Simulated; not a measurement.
**V_O in MgO (Fm-3m): charge-transition levels and formation energies**

Wanted: the transition levels of a vacancy in MgO (Fm-3m), from a cell of 54 host atoms with 1 O taken out.

Main program and level: unnamed code; place-levels on r2SCAN runs: charge-transition levels and formation energies with image-charge correction and potential alignment at the atomic sites; PAW set soft_1.

### Step 1. The structure

The cell holds 53 atoms: 27 Mg and 26 O. Cell: a = 8.658 Å, b = 8.658 Å, c = 8.658 Å, α = 60.0°, β = 60.0°, γ = 60.0°. It derives from MgO (space group Fm-3m). Nearest the centre at fractional (0.500, 0.500, 0.500): Mg46 at 2.04 Å, Mg50 at 2.04 Å, Mg34 at 2.04 Å, Mg28 at 2.04 Å, Mg44 at 2.04 Å, Mg32 at 2.04 Å, O29 at 2.89 Å, O12 at 2.89 Å.

Known beforehand: the electronic dielectric constant, 3.24, and the static one, 10.37, from a response run on this crystal (DFPT, PBEsol) at that run's own cell.

The relaxed host is scaled by −3.0 % along all axes; the dielectric constants are those of the unstrained host.

The cell's shortest repeat is 8.7 Å.

### Step 2. The runs of each charge state

A transition level is the Fermi level at which two charge states cost the same, so each charge needs its own total energy, at its own relaxed structure.

Random displacements of about 0.05 Å break the site symmetry at the start, so that the relaxation can reach a distorted minimum if there is one. Forces are taken at one point at (¼, ¼, ¼). The cell holds 1 electron more than the neutral one, with a uniform background that keeps it neutral on the whole. The electron count is odd, so at least one spin is unpaired; this run locks the moment at 1 μB.

The sampling was tested on the host first: at the k-points planned (1x1x1 shifted 0.25 0.25 0.25) its energy lies 0.021 eV an atom from the dense-mesh value, so the final energies take a denser sampling.

One state's input; the others differ in charge, spin, start and seed, and in occupations where the table says so.

qm1_M1.relax/input.yaml reads:

```yaml
crystal:
  lattice:
    - [0.0, 6.12190562, 6.12190562]
    - [6.12190562, 0.0, 6.12190562]
    - [6.12190562, 6.12190562, 0.0]
  atoms:
    - { symbol: Mg, position: [0.0, 0.0, 0.0] }
    - { symbol: O, position: [0.16666667, 0.16666667, 0.16666667] }
[... 6 atom lines left out ...]
    - { symbol: Mg, position: [0.0, 0.33333333, 0.33333333] }
    - { symbol: O, position: [0.16666667, 0.5, 0.5] }
[... 1 atom line left out ...]
    - { symbol: O, position: [0.16666667, 0.5, 0.83333333] }
[... 3 atom lines left out ...]
    - { symbol: O, position: [0.16666667, 0.83333333, 0.5] }
[... 5 atom lines left out ...]
    - { symbol: O, position: [0.5, 0.16666667, 0.5] }
[... 1 atom line left out ...]
    - { symbol: O, position: [0.5, 0.16666667, 0.83333333] }
[... 1 atom line left out ...]
    - { symbol: O, position: [0.5, 0.5, 0.16666667] }
[... 1 atom line left out ...]
    - { symbol: Mg, position: [0.33333333, 0.33333333, 0.66666667] }
    - { symbol: O, position: [0.5, 0.5, 0.83333333] }
[... 1 atom line left out ...]
    - { symbol: O, position: [0.5, 0.83333333, 0.16666667] }
    - { symbol: Mg, position: [0.33333333, 0.66666667, 0.33333333] }
    - { symbol: O, position: [0.5, 0.83333333, 0.5] }
    - { symbol: Mg, position: [0.33333333, 0.66666667, 0.66666667] }
[... 4 atom lines left out ...]
    - { symbol: O, position: [0.83333333, 0.16666667, 0.5] }
[... 3 atom lines left out ...]
    - { symbol: O, position: [0.83333333, 0.5, 0.16666667] }
    - { symbol: Mg, position: [0.66666667, 0.33333333, 0.33333333] }
    - { symbol: O, position: [0.83333333, 0.5, 0.5] }
    - { symbol: Mg, position: [0.66666667, 0.33333333, 0.66666667] }
[... 3 atom lines left out ...]
    - { symbol: Mg, position: [0.66666667, 0.66666667, 0.33333333] }
[... 1 atom line left out ...]
    - { symbol: Mg, position: [0.66666667, 0.66666667, 0.66666667] }
    - { symbol: O, position: [0.83333333, 0.83333333, 0.83333333] }
  host:
    repeats: [3, 3, 3]
    atoms:
      - { symbol: Mg, position: [0.0, 0.0, 0.0] }
      - { symbol: O, position: [0.5, 0.5, 0.5] }
total_charge: -1
basis:
  ecutwfc: 500
  xc_grid: 2
hamiltonian:
  xc: r2scan
  pseudopotentials: { kind: paw, paw: { folder: soft_1 } }
kpoints:
  mp_grid: { grid: [1, 1, 1], shift: [0.25, 0.25, 0.25] }
magnetization:
  spin_polarized: true
  initial_magnetization: 1
  spin_locking: { lock_magnetization: hard }
scf:
  occupations: { method: fixed }
  max_iter: 100
output:
  forces: true
  charged_corrections:
    epsilon: 3.24
    static_epsilon: 10.37
    defect_position: [0.5, 0.5, 0.5]
relax:
  f_tol: 0.02
  max_steps: 80
  random_displacement: { amplitude: 0.05, seed: 1521 }
checkpoint:
  write: "../qm1_M1.relax.run"
  compress: false
  write_wavefunctions: true
  write_every: 100000
```

Command:

```
> dft run input.yaml --threads 4 --pin off --max-ram 7536MiB --backend cpu --events-out ev --progress --plain --runs-dir out
```

The relaxed structure is kept and the sampling changed to a 2×2×2 shifted mesh.

The run of this state that the levels use, under r2SCAN:

qm1_M1.point/input.yaml reads:

```yaml
crystal:
  checkpoint: "../qm1_M1.relax.run"
  host: checkpoint
total_charge: -1
basis:
  ecutwfc: 500
  xc_grid: 2
hamiltonian:
  xc: r2scan
  pseudopotentials: { kind: paw, paw: { folder: soft_1 } }
kpoints:
  mp_grid: { grid: [2, 2, 2], shift: [0.5, 0.5, 0.5] }
magnetization:
  spin_polarized: true
  initial_magnetization: 1
  spin_locking: { lock_magnetization: hard }
scf:
  occupations: { method: fermi_dirac, width: 0.01 }
  max_iter: 100
output:
  forces: true
  eigenvalues: true
  charged_corrections:
    epsilon: 3.24
    static_epsilon: 10.37
    defect_position: [0.5, 0.5, 0.5]
  eigenstates: { localisation: true }
  populations: true
  efg: {}
  band_densities: [{ bands: [v1, v1] }, { bands: [c1, c1] }]
  write_density: true
  write_potential: true
  volumetric_format: npy
checkpoint:
  read: "../qm1_M1.relax.run"
  write: "../qm1_M1.point.run"
  compress: false
  write_wavefunctions: false
  write_every: 100000
```

Relaxations under r2SCAN at one point at (¼, ¼, ¼); times on 4 threads of Intel Xeon Platinum 8259CL at 2.50GHz (Skylake/Cascade Lake), shared host:

```
charge  moment (μB)  occupations    outcome  steps  largest displacement against the far atoms (Å)     time
    −1            1        fixed  converged      8                                            0.04  4.2 min
     0            0        fixed  converged      5                                            0.00     63 s
    +1            1        fixed  converged      4                                            0.08  1.9 min
    +2            0        fixed  converged      6                                            0.16     69 s
```

Single points under r2SCAN at a 2×2×2 shifted mesh; times on 4 threads of Intel Xeon Platinum 8259CL at 2.50GHz (Skylake/Cascade Lake), shared host:

```
charge  moment (μB)  occupations    outcome     time
    −1            1  fermi-dirac  converged  4.9 min
     0            0  fermi-dirac  converged     59 s
    +1            1  fermi-dirac  converged  2.5 min
    +2            0  fermi-dirac  converged     66 s
```

Distances (Å) from the ideal centre to the nearest atoms after relaxation with r2SCAN:

```
charge  moment (μB)       1.       2.       3.       4.       5.       6.
    −1            1  Mg 2.01  Mg 2.01  Mg 2.01  Mg 2.02  Mg 2.02  Mg 2.02
     0            0  Mg 2.03  Mg 2.03  Mg 2.03  Mg 2.04  Mg 2.04  Mg 2.04
    +1            1  Mg 2.11  Mg 2.11  Mg 2.12  Mg 2.12  Mg 2.12  Mg 2.12
    +2            0  Mg 2.19  Mg 2.20  Mg 2.20  Mg 2.20  Mg 2.20  Mg 2.21
```

### Step 3. Placing the levels, r2SCAN

A charged cell interacts with its images and the background, and its potential has another zero than the host's. place-levels removes the first by a point-charge model, screened by the static dielectric constant since the ions have relaxed around the charge, and the second by comparing potentials at atoms far from the defect.

The host is a run of the defect-free crystal in the same cutoffs, grids and k-points, so that basis and sampling errors cancel in part in the differences. Its band edges come from a run of the primitive cell that searches the zone for them. Chemical potentials are energies per atom of O (O2 molecule), run with the same functional and cutoff.

levels.point.yaml reads:

```yaml
host:
  run: host.point.run
  levels_from: { run: edges.point.run }
states: [qm1_M1.point.run, q0.point.run, qp1_M1.point.run, qp2.point.run]
geometry_from:
  qm1_M1.point.run: qm1_M1.relax.run
  q0.point.run: q0.relax.run
  qp1_M1.point.run: qp1_M1.relax.run
  qp2.point.run: qp2.relax.run
chemical_potentials:
  O:
    energy: -565.989614
    dataset: <sha256 of the dataset>
epsilon: 3.24
static_epsilon: 10.37
vertical:
  - { from: qm1_M1.point.run, to: qm1_M1.point_neutral.run }
  - { from: qp1_M1.point.run, to: qp1_M1.point_neutral.run }
  - { from: qp2.point.run, to: qp2.point_neutral.run }
```

Command:

```
> dft place-levels levels.point.yaml -- --threads 4 --pin off --max-ram 7536MiB
```

Numbers of over 12 decimals in the logs are rounded to 6 here.

The program printed:

```text
[... repeated set-up lines and file paths are left out, and long positions are rounded to six places ...]
(+2/+1) 1.414 eV above the valence edge, 5.248 eV under the conduction edge
(+1/0) 3.041 eV above the valence edge, 3.621 eV under the conduction edge
(0/-1) 6.757 eV above the valence edge (+7.739 eV without the band-filling correction), in the conduction band
formation energy of charge +2: +3.053 eV with the Fermi level at the valence edge
formation energy of charge +1: +4.466 eV with the Fermi level at the valence edge
formation energy of charge 0: +7.508 eV with the Fermi level at the valence edge
formation energy of charge -1: +14.265 eV with the Fermi level at the valence edge
vertical -1 to 0: no energy, since no alignment is typed
  the change from vertical[0].from (qm1_M1.point.run) to vertical[0].to (qm1_M1.point_neutral.run): by its potential at epsilon 3.24 it stands at 0.500 0.500 0.500, with an rms radius of about 1.5 Å (0.9 0.9 0.9 Å across the planes of the cell's vectors); [...]
vertical +1 to 0: no energy, since no alignment is typed
  the change from vertical[1].from (qp1_M1.point.run) to vertical[1].to (qp1_M1.point_neutral.run): by its potential at epsilon 3.24 it stands at 0.501 0.499 0.501, with an rms radius of about 0.9 Å (0.5 0.5 0.5 Å across the planes of the cell's vectors); [...]
vertical +2 to 0: no energy, since no alignment is typed
  the change from vertical[2].from (qp2.point.run) to vertical[2].to (qp2.point_neutral.run): by its potential at epsilon 3.24 it stands at 0.500 0.501 0.499, with an rms radius of about 1.0 Å (0.6 0.6 0.6 Å across the planes of the cell's vectors); [...]
  edges by r2scan of host.levels_from (edges.point.run), its mesh sampled to repeats of 34.63 Å (the valence edge +0.057 eV and the conduction edge -0.437 eV from those of the host's own run), gap 6.662 eV; the host is sampled to repeats of 17.32 Å
  the defect's cells are sampled to repeats of 17.32 Å, like sampling
  charge +2: -66901.0573 eV with its correction of +0.732 eV, at epsilon 10.37, aligned at sites: -0.1538 eV, mean over 21 atomic sites at or beyond 4.33 Å from the defect at [0.5000, 0.5000, 0.5000], with +0.000000 for the charge's moments and without [...]
  charge +1: -66890.7857 eV with its correction of +0.101 eV, at epsilon 10.37, aligned at sites: -0.1587 eV, mean over 21 atomic sites at or beyond 4.33 Å from the defect at [0.5000, 0.5000, 0.5000], with +0.000000 for the charge's moments and without [...]
  charge 0: +0.000 eV for its dipole among its images, +0.000 omitted
  charge -1: -66862.2890 eV with its correction of +0.447 eV, at epsilon 10.37, aligned at sites: -0.1874 eV, mean over 21 atomic sites at or beyond 4.33 Å from the defect at [0.5000, 0.5000, 0.5000], with +0.000000 for the charge's moments and without [...]
  of states[3] (qp2.point.run): its alignment with the host at atomic sites is doubtful: the cell is too small to show whether the defect's potential has decayed: take a larger one
  of states[2] (qp1_M1.point.run): its alignment with the host at atomic sites is doubtful: the cell is too small to show whether the defect's potential has decayed: take a larger one; stability_check_not_made
  of states[1] (q0.point.run): its alignment with the host at atomic sites is doubtful: the cell is too small to show whether the defect's potential has decayed: take a larger one
  of states[0] (qm1_M1.point.run): a band-filling correction moves a carrier to the host's band edge, which changes its energy by -0.982 eV; [...]
  of vertical[0].from (qm1_M1.point.run): its moments are held at its close (magnetization.spin_locking), by a field of 0.052 eV a Bohr magneton, and its energy and levels are of the state that this holds: a run that lets them go can end lower; [...]
  of vertical[1].from (qp1_M1.point.run): stability_check_not_made
```

Elapsed: 1.1 s, on 4 threads of Intel Xeon Platinum 8259CL at 2.50GHz (Skylake/Cascade Lake), shared host.

Levels between the charges placed, in eV above the valence top:

```
        gap (eV)  (+2/+1)  (+1/0)  (0/−1)
r2SCAN      6.66     1.41    3.04    6.76
```

Corrections by state:

```
charge  moment (μB)  image terms and alignment (eV)  band filling (eV)  ε used  over the lowest of its charge, as the program ranks them, band filling apart (eV)
    +2          0.0                           0.732                  -   10.37                                                                              0.000
    +1          1.0                           0.101                  -   10.37                                                                              0.000
     0          0.0                           0.000                  -       -                                                                              0.000
    −1          1.0                           0.447             -0.982   10.37                                                                              0.000
```

The charged structures listed were also run neutral, and place-levels reads from each pair, by the potential or the spins, how wide the charge is by which they differ; that can be the carrier of either run.

```
charge  rms radius (Å)  spread where it is widest against the cell (Å)  wide from (Å)  reading
    +2             1.0                                            0.55           1.22   narrow
    +1             0.9                                            0.50           1.22   narrow
    −1             1.5                                            0.86           1.22   narrow
```

The neutral runs of these pairs need not share the spin of the lowest neutral state, and very wide values only mean spread over the cell.

From the program's caveats on the states, each cut to its opening words:

- charge +2, +1 (1 μB), 0, −1 (1 μB): its alignment with the host at atomic sites is doubtful: the cell is too small to show whether the defect's potential has decayed: take a larger one
- charge +1 (1 μB), −1 (1 μB): flagged: stability check not made
- charge −1 (1 μB): a band-filling correction moves a carrier to the host's band edge, which changes its energy by -0.982 eV
- charge −1 (1 μB): the host's ions (past the first shell or, of a walk that freed a part, those that it held) aren't shown at rest: they stand up to 0.041 Å off their sites, 0.51 [...]
- charge −1 (1 μB): its moments are held at its close (magnetization.spin_locking), by a field of 0.052 eV a Bohr magneton, and its energy and levels are of the state that this [...]

The host's formation energy from the elements is -2.919 eV per atom at this strain; it sets how far the chemical potentials can move.

Limit set by the element alone; other compounds of these elements are not counted. Chemical potentials from the elements' reference states: Mg 0.00 eV, O -5.84 eV. Formation energies (Mg-rich), with the Fermi level at the valence top and at the conduction bottom (gap 6.66 eV):

```
charge  at valence top (eV)  at conduction bottom (eV)  correction included (eV)
    +2                -2.79                      10.54                      0.73
    +1                -1.37                       5.29                      0.10
     0                 1.67                       1.67                      0.00
    −1                 8.43                       1.76                     -0.53
```

| Fermi level (eV) | lowest formation energy (eV) |
| --- | --- |
| 0.00 | -2.79 |
| 0.61 | -1.58 |
| 1.21 | -0.37 |
| 1.82 | 0.44 |
| 2.42 | 1.05 |
| 3.03 | 1.65 |
| 3.64 | 1.67 |
| 4.24 | 1.67 |
| 4.85 | 1.67 |
| 5.45 | 1.67 |
| 6.06 | 1.67 |
| 6.66 | 1.67 |

Limit set by the element alone; other compounds of these elements are not counted. Chemical potentials from the elements' reference states: O 0.00 eV, Mg -5.84 eV. Formation energy by charge state (O-rich; gap 6.66 eV):

```
charge  at valence top (eV)  at conduction bottom (eV)  correction included (eV)
    +2                 3.05                      16.38                      0.73
    +1                 4.47                      11.13                      0.10
     0                 7.51                       7.51                      0.00
    −1                14.26                       7.60                     -0.53
```

```csv
Fermi level (eV),lowest formation energy (eV)
0.00,3.05
0.61,4.26
1.21,5.47
1.82,6.28
2.42,6.89
3.03,7.49
3.64,7.51
4.24,7.51
4.85,7.51
5.45,7.51
6.06,7.51
6.66,7.51
```

### Step 4. The same at the relaxations' own k-points

The relaxations' own energies give the levels at their sampling, for comparison.

levels.relax_mesh.yaml reads:

```yaml
host:
  run: host.relax.run
  levels_from: { run: edges.relax.run }
states: [qm1_M1.relax.run, q0.relax.run, qp1_M1.relax.run, qp2.relax.run]
chemical_potentials:
  O:
    energy: -565.989614
    dataset: <sha256 of the dataset>
```

Command:

```
> dft place-levels levels.relax_mesh.yaml -- --threads 4 --pin off --max-ram 7536MiB
```

The program printed:

```text
(+2/+1) 1.249 eV above the valence edge, 5.413 eV under the conduction edge
(+1/0) 2.874 eV above the valence edge, 3.788 eV under the conduction edge
[...]
formation energy of charge +2: +2.993 eV with the Fermi level at the valence edge
formation energy of charge +1: +4.242 eV with the Fermi level at the valence edge
formation energy of charge 0: +7.116 eV with the Fermi level at the valence edge
formation energy of charge -1: +13.963 eV with the Fermi level at the valence edge
  edges by r2scan of host.levels_from (edges.relax.run), its mesh sampled to repeats of 34.63 Å (the valence edge +0.024 eV and the conduction edge -0.455 eV from those of the host's own run), gap 6.662 eV; the host is sampled to repeats of 8.66 Å
[... the lines on each state left out ...]
```

Run time: 0.37 s. Hardware: 4 threads.

Levels between neighbouring charges, in eV above the valence top:

```
                        gap (eV)  (+2/+1)  (+1/0)  (0/−1)
one point at (¼, ¼, ¼)      6.66     1.25    2.87    6.85
  a 2×2×2 shifted mesh      6.66     1.41    3.04    6.76
```

Going from one point at (¼, ¼, ¼) to a 2×2×2 shifted mesh moves the levels that carry no band-filling term by up to 0.17 eV and formation energies against the elements by up to 0.39 eV; band-filling terms, which differ between samplings, are in these energies.

### Step 5. Results

| Property | Result |
| --- | --- |
| gap of the host | 6.66 eV (r2SCAN) |
| level (plus 2/plus 1) | 1.41 eV above the valence top |
| level (plus 1/0) | 3.04 eV above the valence top |
| level (0/minus 1) | 6.76 eV above the valence top, past the conduction bottom (7.74 eV above the valence top without the band-filling term) |
| lowest of the charges placed, just above the valence top (0.02 eV) | +2 |
| lowest of the charges placed, just below the conduction bottom (0.02 eV) | 0 |
| lowest formation energy at mid-gap of the charges run, Mg-rich | 1.67 eV |
| lowest formation energy at mid-gap of the charges run, O-rich | 7.51 eV |

In words: Of the charges placed (−1, 0, +1 and +2), the lowest changes at 1.41 eV (+2/+1) and 3.04 eV (+1/0) above the valence top, in a gap of 6.66 eV. Charges above +2 were not placed, so these runs say nothing of levels that involve them. States placed: +2 at 0 μB; +1 at 1 μB; 0 at 0 μB; −1 at 1 μB. Other spin states or structures, where not listed, weren't placed. The program finds carriers beyond a band edge of the host and adds a band-filling term at charge −1 (-0.98 eV); steps to such a charge show no bound level, and a defect level inside a band would be read the same way. Going from one point at (¼, ¼, ¼) to a 2×2×2 shifted mesh moves the levels that carry no band-filling term by up to 0.17 eV and formation energies against the elements by up to 0.39 eV; band-filling terms, which differ between samplings, are in these energies. The program doubts the alignment of potentials for at least one state, a sign that the cell is small. Limits: the images are only 8.7 Å apart; r2SCAN makes the gap too small and tends to spread out bound carriers; where a gas molecule sets a chemical potential or the host's formation energy, its binding is uncorrected; force components of up to 0.39 eV/Å remain in a run at the final settings.

[Logs are printed without paths, hosts, clocks, repeated set-up lines and the standing remarks that a program may print on its own settings, such as how far it seeks lower states.]

[Hosts, paths, dates, database ids (printed as entryN), source tags and the programs' standing remarks are cut or masked in the printed files.]

[Where a table of states has a column of steps, it counts the stored structures, which are thinned; the runs took as many ionic steps or more.]

[A defect's name tells the site on which it was built; relaxed atoms can leave that site.]

[For some hosts the program warned that the k-mesh of the response run may be too coarse for force constants and the static dielectric constant; such warnings are not shown here.]
